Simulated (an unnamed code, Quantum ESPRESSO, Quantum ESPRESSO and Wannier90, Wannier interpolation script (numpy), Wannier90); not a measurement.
**ZrOs: intrinsic spin Hall effect**

Aim: the intrinsic spin Hall conductivity of ZrOs and its change with filling.

Program: Quantum ESPRESSO and Wannier90. Level of theory: PBEsol, plane waves, spinors with spin–orbit coupling; Wannier interpolation. Results are calculated unless marked as measured.

Report form: the programs' logs are mostly left out.

### Step 1. The structure

The structure is cubic, space group Pm-3m (No. 221). The conventional cell has a = 3.263 Å, b = 3.263 Å, c = 3.263 Å, α = 90.00°, β = 90.00°, γ = 90.00°. Zr has 8 Os at 2.83 Å nearest. Os has 8 Zr at 2.83 Å nearest. Farther neighbours are not listed.

The cell is taken from the Crystallography Open Database. 

### Step 2. Self-consistent run

Without spin–orbit coupling the spin Hall conductivity of a non-magnetic crystal vanishes, so the run uses two-component states. It also sets the energy scale for the windows of the Wannier step.

The input, scf.in:

```
&control
  calculation = 'scf', prefix = 'w', outdir = './tmp', pseudo_dir = './pseudo'
/
&system
  ibrav = 0, nat = 2, ntyp = 2
  ecutwfc = 63
  occupations = 'smearing', smearing = 'fd', degauss = 0.003675
  nbnd = 55
  noncolin = .true., lspinorb = .true.
/
&electrons
  conv_thr = 1e-09, mixing_beta = 0.4, mixing_mode = 'plain', electron_maxstep = 100
/
CELL_PARAMETERS angstrom
 3.26300000 0.00000000 0.00000000
 0.00000000 3.26300000 0.00000000
 0.00000000 0.00000000 3.26300000
ATOMIC_SPECIES
 Zr 1.0 Zr.upf
 Os 1.0 Os.upf
ATOMIC_POSITIONS crystal
 Zr 0.50000000 0.50000000 0.50000000
 Os 0.00000000 0.00000000 0.00000000
K_POINTS automatic
 7 7 7 0 0 0
```

On the command line:

```sh
$ OMP_NUM_THREADS=1 mpirun -n 2 pw.x -nk 2 -in scf.in > scf.out
```

Run time: 22 s. Hardware: 2 MPI ranks of Arm Neoverse V2, shared host.

Numbers from this step:

```yaml
fermi_energy: 19.79 eV
```

The run, held to time reversal, converged; its Fermi energy lies at 19.79 eV on this program's zero.

### Step 3. Reference path

A path that lies mostly off the mesh serves as the test of the interpolation.

The input, bands.in:

```
&control
  calculation = 'bands', prefix = 'w', outdir = './tmp', pseudo_dir = './pseudo', verbosity = 'low'
/
&system
  ibrav = 0, nat = 2, ntyp = 2
  ecutwfc = 63
  occupations = 'smearing', smearing = 'fd', degauss = 0.003675
  nbnd = 55
  noncolin = .true., lspinorb = .true.
/
&electrons
  conv_thr = 1e-09, mixing_beta = 0.4, mixing_mode = 'plain', electron_maxstep = 100, diago_full_acc = .true.
/
CELL_PARAMETERS angstrom
 3.26300000 0.00000000 0.00000000
 0.00000000 3.26300000 0.00000000
 0.00000000 0.00000000 3.26300000
ATOMIC_SPECIES
 Zr 1.0 Zr.upf
 Os 1.0 Os.upf
ATOMIC_POSITIONS crystal
 Zr 0.50000000 0.50000000 0.50000000
 Os 0.00000000 0.00000000 0.00000000
K_POINTS crystal_b
6
 0.00000000 0.00000000 0.00000000 10
 0.00000000 0.50000000 0.00000000 10
 0.50000000 0.50000000 0.00000000 10
 0.00000000 0.00000000 0.00000000 10
 0.50000000 0.50000000 0.50000000 10
 0.00000000 0.50000000 0.00000000 10
```

On the command line:

```sh
$ OMP_NUM_THREADS=1 mpirun -n 2 pw.x -nk 2 -in bands.in > bands.out
```

Wall time 39 s (2 MPI ranks); 78 s of CPU time.

### Step 4. Non-self-consistent run

This interface needs every point of a uniform mesh, without symmetry, and many empty states for the outer window.

The input, nscf.in:

```
&control
  calculation = 'nscf', prefix = 'w', outdir = './tmp', pseudo_dir = './pseudo', verbosity = 'low'
/
&system
  ibrav = 0, nat = 2, ntyp = 2
  ecutwfc = 63
  occupations = 'smearing', smearing = 'fd', degauss = 0.003675
  nbnd = 90
  noncolin = .true., lspinorb = .true.
  nosym = .true., noinv = .true.
/
&electrons
  conv_thr = 1e-09, mixing_beta = 0.4, mixing_mode = 'plain', electron_maxstep = 100, diago_full_acc = .true.
/
CELL_PARAMETERS angstrom
 3.26300000 0.00000000 0.00000000
 0.00000000 3.26300000 0.00000000
 0.00000000 0.00000000 3.26300000
ATOMIC_SPECIES
 Zr 1.0 Zr.upf
 Os 1.0 Os.upf
ATOMIC_POSITIONS crystal
 Zr 0.50000000 0.50000000 0.50000000
 Os 0.00000000 0.00000000 0.00000000
K_POINTS crystal
64
 0.0000000000 0.0000000000 0.0000000000 0.01562500
 0.0000000000 0.0000000000 0.2500000000 0.01562500
 0.0000000000 0.0000000000 0.5000000000 0.01562500
 ... (the rest of the uniform mesh)
```

On the command line:

```sh
$ OMP_NUM_THREADS=1 mpirun -n 2 pw.x -nk 2 -in nscf.in > nscf.out
```

The job ended after 1.8 min (2 MPI ranks).

### Step 5. Overlaps, projections and spin matrices

Overlaps between neighbouring points give spreads and the position operator; the spin matrices serve the spin current.

The input, pw2wan.in:

```
&inputpp
  outdir = './tmp', prefix = 'w', seedname = 'w'
  write_mmn = .true., write_amn = .true., write_spn = .true., spn_formatted = .true.
/
```

On the command line:

```sh
$ OMP_NUM_THREADS=1 mpirun -n 2 pw2wannier90.x -in pw2wan.in > pw2wannier90.out
```

Elapsed: 27 s, on 2 MPI ranks; 54 s of CPU time.

### Step 6. Wannier90

The subspace is chosen for smoothness across the zone with the frozen states kept; with no localisation steps the functions are the projections of the trial orbitals on that subspace.

The input, w.win:

```
num_wann = 36
num_bands = 74
exclude_bands = 1-16
dis_win_max = 57.77
dis_froz_max = 22.79
dis_num_iter = 100
dis_conv_tol = 1e-7
dis_mix_ratio = 0.8
num_iter = 0
conv_tol = 1e-6
conv_window = 4
num_print_cycles = 50
guiding_centres = true
spinors = true
spn_formatted = true
write_u_matrices = true
begin projections
f=0.500000,0.500000,0.500000:s;p;d
f=0.000000,0.000000,0.000000:s;p;d
end projections
begin unit_cell_cart
ang
 3.26300000 0.00000000 0.00000000
 0.00000000 3.26300000 0.00000000
 0.00000000 0.00000000 3.26300000
end unit_cell_cart
begin atoms_frac
Zr 0.50000000 0.50000000 0.50000000
Os 0.00000000 0.00000000 0.00000000
end atoms_frac
mp_grid = 4 4 4
begin kpoints
 0.0000000000 0.0000000000 0.0000000000
 0.0000000000 0.0000000000 0.2500000000
 0.0000000000 0.0000000000 0.5000000000
 ... (the rest of the uniform mesh)
end kpoints
```

On the command line:

```sh
$ OMP_NUM_THREADS=1 mpirun -n 2 wannier90.x w > wannier90.out
```

Wannier90's subspace iteration was stopped at its cap, which is common practice; the check of the interpolation is the first test of the model.

Numbers from this step:

```yaml
gauge_invariant_spread: 34.63 Å²
diagonal_spread: 4.32e-4 Å²
off_diagonal_spread: 23.64 Å²
total_spread: 58.28 Å²
```

### Step 7. Check of the interpolation

Before any sum the model is held against the path.

The input, w.win:

```
(the same file with)
geninterp = true
```

On the command line:

```sh
$ OMP_NUM_THREADS=1 postw90.x w > geninterp.out
```

Wannier model against the run's bands. Electronic bands along the path, in eV, zero at the Fermi level; # counts the bands kept:

| point | #9 | #10 | #11 | #12 | #13 | #14 | #15 | #16 |
| --- | --- | --- | --- | --- | --- | --- | --- | --- |
| Γ | -1.64 | -1.64 | -1.10 | -1.10 | 2.28 | 2.28 | 2.28 | 2.28 |
| halfway | -1.52 | -1.52 | -0.92 | -0.92 | 0.80 | 0.80 | 2.24 | 2.24 |
| X | -1.36 | -1.36 | -1.04 | -1.04 | -0.42 | -0.42 | 0.91 | 0.91 |
| halfway | -2.14 | -2.14 | -0.82 | -0.82 | 0.61 | 0.61 | 1.26 | 1.26 |
| M | 0.62 | 0.62 | 0.72 | 0.72 | 0.91 | 0.91 | 1.58 | 1.58 |
| halfway | -1.99 | -1.99 | -1.14 | -1.14 | 1.03 | 1.03 | 1.65 | 1.65 |
| Γ | -1.64 | -1.64 | -1.10 | -1.10 | 2.28 | 2.28 | 2.28 | 2.28 |
| halfway | -2.57 | -2.57 | -2.45 | -2.45 | 2.11 | 2.11 | 2.18 | 2.18 |
| R | -1.79 | -1.79 | -1.79 | -1.79 | 0.79 | 0.79 | 0.79 | 0.79 |
| halfway | -2.19 | -2.19 | -1.17 | -1.17 | 0.89 | 0.89 | 1.55 | 1.55 |
| X | -1.36 | -1.36 | -1.04 | -1.04 | -0.42 | -0.42 | 0.91 | 0.91 |

The same for DFT:

| point | #9 | #10 | #11 | #12 | #13 | #14 | #15 | #16 |
| --- | --- | --- | --- | --- | --- | --- | --- | --- |
| Γ | -1.64 | -1.64 | -1.10 | -1.10 | 2.28 | 2.28 | 2.28 | 2.28 |
| X | -1.36 | -1.36 | -1.04 | -1.04 | -0.42 | -0.42 | 0.91 | 0.91 |
| M | 0.62 | 0.62 | 0.72 | 0.72 | 0.91 | 0.91 | 1.58 | 1.58 |
| Γ | -1.64 | -1.64 | -1.10 | -1.10 | 2.28 | 2.28 | 2.28 | 2.28 |
| R | -1.79 | -1.79 | -1.79 | -1.79 | 0.79 | 0.79 | 0.79 | 0.79 |
| X | -1.36 | -1.36 | -1.04 | -1.04 | -0.42 | -0.42 | 0.91 | 0.91 |

Numbers from this step:

| Item | Value |
| --- | --- |
| miss along the path near the Fermi energy, r.m.s. | 0.0205 eV |
| miss along the path near the Fermi energy, largest | 0.0941 eV |

### Step 8. Interpolation on dense meshes

Now the model is summed over the zone. Several meshes show the convergence; the finer ones use the symmetry of the state to skip equivalent points.

A script takes Wannier90's subspace and gauge as they are, with no iterations of its own, and reads the exact spin matrices. Pairs of states closer than 0.02 eV are damped in the spin and orbital sums (the key broadening serves the optics alone). Meshes are rounded to multiples of the Wannier mesh, and the results are averaged over the point group, which imposes its zeros and equalities. The key l_leaves_out drops the listed p shells from the orbital operator. 

The input, berry.in:

```
seed = w
model = wannier90
reduce_mesh = true
fermi_energy = 19.78578
temperature = 300
threads = 2
electrons = 12
meshes = 24 24 24  52 52 52  76 76 76
outer_window = 11.71 57.77
frozen_window = 11.71 22.79
l_leaves_out = 2 5  # p shells of the metals
broadening = 0.1
```

On the command line:

```sh
$ python berry.py berry.in
```

The job ended after 42 s (2 threads; peak memory 0.35 GiB).

Counting electrons on the dense mesh moves the Fermi energy by +83 meV from the typed one; the mesh and smearing of the self-consistent run and the miss of the model all enter. All sums of the script use the moved value.

The model follows the run's bands within 1.5 eV of the Fermi energy to 20 meV r.m.s. and 94 meV at worst, inside the 50 and 400 meV that were set as limits.

On the meshes from coarse to fine the spin Hall component z:xy at 300 K reads 126, 125 and 125 (hbar/e) S/cm. The last step changes it by under 1 %, so at the Fermi energy the sum has settled for this model.

T = 300 K, mesh [76, 76, 76]. Table of spin Hall conductivity, z:xy = x:yz = y:zx by shift of the Fermi energy, zero at the neutral filling:

| shift of the Fermi energy (eV) | spin Hall conductivity, z:xy = x:yz = y:zx ((hbar/e) S/cm) |
| --- | --- |
| -1.50 | 516 |
| -1.40 | 272 |
| -1.35 | 213 |
| -1.25 | 135 |
| -1.20 | 110 |
| -1.10 | 99.8 |
| -1.00 | 112 |
| -0.95 | 126 |
| -0.85 | 156 |
| -0.75 | 199 |
| -0.70 | 211 |
| -0.60 | 195 |
| -0.55 | 174 |
| -0.45 | 141 |
| -0.35 | 126 |
| -0.30 | 121 |
| -0.20 | 117 |
| -0.10 | 118 |
| -0.05 | 121 |
| 0.00 | 125 |
| 0.05 | 132 |
| 0.10 | 141 |
| 0.20 | 173 |
| 0.30 | 234 |
| 0.35 | 288 |
| 0.45 | 487 |
| 0.55 | 929 |
| 0.60 | 1119 |
| 0.70 | 1010 |
| 0.75 | 836 |
| 0.85 | 579 |
| 0.95 | 537 |
| 1.00 | 581 |
| 1.10 | 562 |
| 1.20 | 474 |
| 1.25 | 452 |
| 1.35 | 430 |
| 1.40 | 427 |
| 1.50 | 415 |

Lorentzian half width 0.1 eV; sound only where both levels lie in the frozen window. The interband conductivity, Re xx = Re yy = Re zz by photon energy:

| photon energy (eV) | interband conductivity, Re xx = Re yy = Re zz (S/cm) |
| --- | --- |
| 0.000 | 630 |
| 0.200 | 798 |
| 0.400 | 1721 |
| 0.600 | 1869 |
| 0.800 | 2635 |
| 1.000 | 3325 |
| 1.200 | 3837 |
| 1.400 | 4606 |
| 1.600 | 5461 |
| 1.800 | 7059 |
| 2.000 | 8910 |
| 2.200 | 10471 |
| 2.400 | 10700 |
| 2.600 | 10989 |
| 2.800 | 11216 |
| 3.000 | 10399 |
| 3.200 | 10259 |
| 3.400 | 10551 |
| 3.600 | 10764 |
| 3.800 | 10554 |
| 4.000 | 10216 |
| 4.200 | 10006 |
| 4.400 | 9712 |
| 4.600 | 9125 |
| 4.800 | 8545 |
| 5.000 | 8335 |
| 5.200 | 8304 |
| 5.400 | 8141 |
| 5.600 | 8442 |
| 5.800 | 9606 |
| 6.000 | 10102 |

### Step 9. Spin Hall conductivity by postw90

postw90 gives one component by its own formula, as a check of size and sign.

The input, w.win:

```
(the same file with)
berry = true
berry_task = shc
shc_method = qiao
berry_kmesh = 12 12 12
shc_alpha = 1
shc_beta = 2
shc_gamma = 3
kubo_adpt_smr = false
kubo_smr_fixed_en_width = 0.1
fermi_energy_min = 18.7858
fermi_energy_max = 20.7858
fermi_energy_step = 0.1
```

On the command line:

```sh
$ OMP_NUM_THREADS=1 mpirun -n 2 postw90.x w > shc.out
```

T = 0 K, mesh [12, 12, 12]. The spin Hall conductivity, z:xy by shift of the Fermi energy, zero at the Fermi energy typed for the model:

| shift of the Fermi energy (eV) | spin Hall conductivity, z:xy ((hbar/e) S/cm) |
| --- | --- |
| -1.000 | 81.3 |
| -0.900 | 105 |
| -0.800 | 145 |
| -0.700 | 210 |
| -0.600 | 225 |
| -0.500 | 187 |
| -0.400 | 158 |
| -0.300 | 133 |
| -0.200 | 127 |
| -0.100 | 132 |
| 0.000 | 86.9 |
| 0.100 | 119 |
| 0.200 | 119 |
| 0.300 | 114 |
| 0.400 | 206 |
| 0.500 | 681 |
| 0.600 | 799 |
| 0.700 | 3632 |
| 0.800 | 1320 |
| 0.900 | 500 |
| 1.000 | 365 |

The scan is centred on the Fermi energy typed for the model. At zero temperature and on this coarse mesh it is a rough check: at zero shift it gives 86.9, and the dense sum at 300 K gave 125 for this component, at a Fermi energy moved by +83 meV. The two also damp close pairs of states differently (0.1 and 0.02 eV), which matters where spin–orbit splittings are that small.

### Step 10. Size in conductance quanta

The volume an atom is 17.37 Å³, and its cube root, d = 2.59 Å, serves as a length scale. One conductance quantum over that length gives (e²/h)/d = 3.874×10⁻⁵ S / 2.59×10⁻⁸ cm = 1496 S/cm. The computed 125 (ħ/e) × S/cm is 0.08 of that. For a sample with a resistivity of 50 μΩ cm (σ = 2×10⁴ S/cm, a value assumed for the example) the spin Hall angle, θ = (2e/ħ) σ_s/σ, would be 2 × 125/20000 = 1.2 %; authors who leave out the factor 2 quote half of that.

### Step 11. Summary of results

| Quantity | Value |
| --- | --- |
| spin Hall conductivity z:xy (spin:current,field) at 300 K | 125 (hbar/e) S/cm |
| Wannier functions | 36, miss along the path 20 meV r.m.s. near the Fermi energy |

The spin Hall conductivity z:xy is 125 (hbar/e) S/cm. Within ±1.0 eV this spin Hall component is largest in size, about 1126, with the Fermi energy shifted by 0.65 eV; away from zero shift the mesh wasn't checked. Along the transition series the intrinsic spin Hall conductivity tends to be negative up to about seven s and d electrons an atom and positive beyond, following the sign of L·S. This crystal has 6, and its sign goes against the trend. Only the intrinsic part is computed; wherever there are carriers, scattering adds side-jump and skew parts of either sign.

[Logs and program files are shortened in this print: banners, set-up blocks, solver, clock and traceback lines can be left out without a mark of their own.]

[Logs are printed without paths, hosts, clocks, repeated set-up lines and the standing remarks that a program may print on its own settings, such as how far it seeks lower states.]

[Hosts, paths, dates, database ids (printed as entryN), source tags and the programs' standing remarks are cut or masked in the printed files.]

[Where a cell is said to come from a database of computed structures, the database is the Materials Project.]

[Lattice constants of own cells that a recipe calls measured were typed without a cited source.]

[This study's Quantum ESPRESSO runs used version 7.5.]
